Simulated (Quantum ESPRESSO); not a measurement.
Entries from a set of simulations; values are calculated unless marked as measured.

**Fixed-spin-moment curve of GdIn**

It takes space group P4/mmm (No. 123, tetragonal). Conventional cell: a = 3.830 Å, b = 3.830 Å, c = 3.640 Å, α = 90.00°, β = 90.00°, γ = 90.00°. Nearest to Gd lie 8 In at 3.26 Å and 2 Gd at 3.64 Å. In has 8 Gd at 3.26 Å and 2 In at 3.64 Å nearest. Farther neighbours are not listed.

```yaml
method: PBE with U = 4.8 eV on Gd f (atomic projectors); plane waves with SSSP 1.3 efficiency PBE potentials, no spin-orbit coupling (and 1 further level or step)
program: Quantum ESPRESSO 7.5
settings_of_one_run: SSSP 1.3 efficiency PBE, cutoff 680.28 eV, 8×8×8 k-mesh, 26 bands, fermi-dirac occupations, smearing width 0.05 eV, collinear spin, SCF threshold 4.00e-9, Hubbard form dudarev, Hubbard projectors atomic, starting moments 7 0 μB
cost: 8 runs, 31 min in all on 2 MPI ranks of Arm Neoverse V2, shared host (the runs of this entry)
notes: The run is spin-polarised, with a total moment of 7.34 μB a cell (absolute 7.44). Known weakness: open f shell state may not be lowest. The cell holds one seeded atom, so opposed orders, which may lie lower, cannot form in it.
moment_of_the_free_run: 7.34 μB a cell
delta_e_delta_m2_from_the_lowest_point_to_8p25_and_to_6p60_mu_b: 226 and 326 meV/μB²
```

The points show one minimum alone. No converged point was had at 0 and 1.651 μB.

[Logs and program files are shortened in this print: banners, set-up blocks, solver, clock and traceback lines can be left out without a mark of their own.]

[Logs are printed without paths, hosts, clocks, repeated set-up lines and the standing remarks that a program may print on its own settings, such as how far it seeks lower states.]

[Hosts, paths, dates, database ids (printed as entryN), source tags and the programs' standing remarks are cut or masked in the printed files.]

[Where a cell is said to come from a database of computed structures, the database is the Materials Project.]
